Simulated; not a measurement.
## Sc (P6_3/mmc, 2 atoms in the cell): free strain along a against strain, fitted and tested on a withheld row

System: Sc (P6_3/mmc, 2 atoms in the cell), 2 Sc in the cell. From the study “Sc (P6_3/mmc, 2 atoms in the cell): modes against uniaxial strain along c”.

Method: DFT PBEsol, scalar-relativistic, plane waves, PAW; PAW set soft_1. Settings shared by all rows: cutoff 420 eV, 15×15×8 k-mesh. The PAW files were made for PBE; the program adapts parts of them to the functional of the run, but their partial waves stay those of PBE, an approximation that was not tested in this session. Only the zone centre was solved, so an instability at another wavevector cannot show here.

Stress is positive in compression; energies are extrapolated to zero smearing, and E0 is that at rest; the edges not held and the atoms are relaxed in each cell; all runs use 15×15×8 k points and Methfessel-Paxton smearing of 0.2 eV.

Results; the value marked ? is withheld:

```
strain (%)  free strain along a (%)
        -4                    0.839
        -3                    0.620
        -2                        ?
        -1                    0.202
         0                    0.000
         1                   -0.200
         2                   -0.400
         3                   -0.600
         4                   -0.802
```

Q: What free strain along a should the row at strain = -2 % hold? Fit a suitable law to the other rows.

**Law.** A free edge answers a strain in proportion at first, so a cubic holds the ratio and its change. In symbols, y = c0 + c1 x + c2 x² + c3 x³, both in %, with free strain along a in %.

**Fit.** Least squares on 8 rows gives c0 = -2.5192e-4, c1 = -0.20101, c2 = 0.0011625 and c3 = -2.5735e-4.

```
strain (%)  computed      fit  computed − fit
        -4     0.839   0.8389          0.0001
        -3     0.620   0.6202         -0.0002
        -1     0.202   0.2022         -0.0002
         0     0.000  -0.0003          0.0003
         1    -0.200  -0.2004          0.0004
         2    -0.400  -0.3997         -0.0003
         3    -0.600  -0.5998         -0.0002
         4    -0.802  -0.8022          0.0002
```

At zero strain the ratio is −c1 = 0.201, the Poisson ratio for this pair of directions.

**Prediction.** At strain = -2 % the law predicts 0.4085 %. The computed value is 0.408 %, within one unit of its last digit of the prediction. The row lies between fitted rows, so this is an interpolation. The miss is of the size of the rounding of the printed values.

Measured cost of this study's runs, whether or not they are used above (PBEsol, Sc, 2 atoms, k-mesh 15×15×8, cutoff 420 eV), all on 4 threads of Intel Xeon at 2.50GHz (Skylake/Cascade Lake), shared host:

| run | runs | wall time |
| --- | --- | --- |
| cell relaxation | 10 | 13 to 31 s each |
| DFPT phonons | 9 | 33 to 44 s each |

[Logs are printed without paths, hosts, clocks, repeated set-up lines and the standing remarks that a program may print on its own settings, such as how far it seeks lower states.]

[Hosts, paths, dates, database ids (printed as entryN), source tags and the programs' standing remarks are cut or masked in the printed files.]
